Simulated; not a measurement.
# Direct or indirect: SrH2O2 sheet (P-3m1)

```
Sr O H
1.0
     3.91114    0.00000    0.00000
    -1.95557    3.38714    0.00000
     0.00000    0.00000   19.30000
Sr O H
1 2 2
Direct
  0.66667 0.33333 0.50000
  0.00000 0.00000 0.56128
  0.33333 0.66667 0.43872
  0.00000 0.00000 0.61142
  0.33333 0.66667 0.38858
```

Method: PBE, independent particles, without spin-orbit coupling, line width 0.1 eV (Gaussian). The band structure gives a fundamental gap of 3.72 eV. The spectrum of vertical transitions near the edge:

```csv
E (eV),"absorbance (%), E ∥ xy"
3.24,0.00
3.36,0.00
3.48,0.00
3.60,0.05
3.72,0.55
3.84,0.98
3.96,0.96
4.08,0.89
4.20,0.82
4.32,0.77
4.44,0.73
4.56,0.69
4.68,0.66
4.80,0.63
4.92,0.62
```

Problem. Is the gap direct or indirect, and about where do vertical transitions set in?

Solution. Direct: the band path has its least direct gap at the fundamental one, 3.72 eV, and the curves rise from there. Lines are broadened by 0.1 eV, which spreads the edge.

Cells made by substitution are models, which may or may not match a known phase.

Wall times of the underlying runs (PBE, SrH2O2, 5 atoms, k-mesh 8×8×1, cutoff 420 eV), all on 4 threads of Intel Xeon Platinum 8488C (Sapphire Rapids), shared host:

| run | dense mesh | wall time |
| --- | --- | --- |
| cell relaxation | – | 13 s |
| SCF and bands | – | 1.8 s |
| SCF and optical response | 12×12×1 | 8.1 s |

[Logs are printed without paths, hosts, clocks, repeated set-up lines and the standing remarks that a program may print on its own settings, such as how far it seeks lower states.]
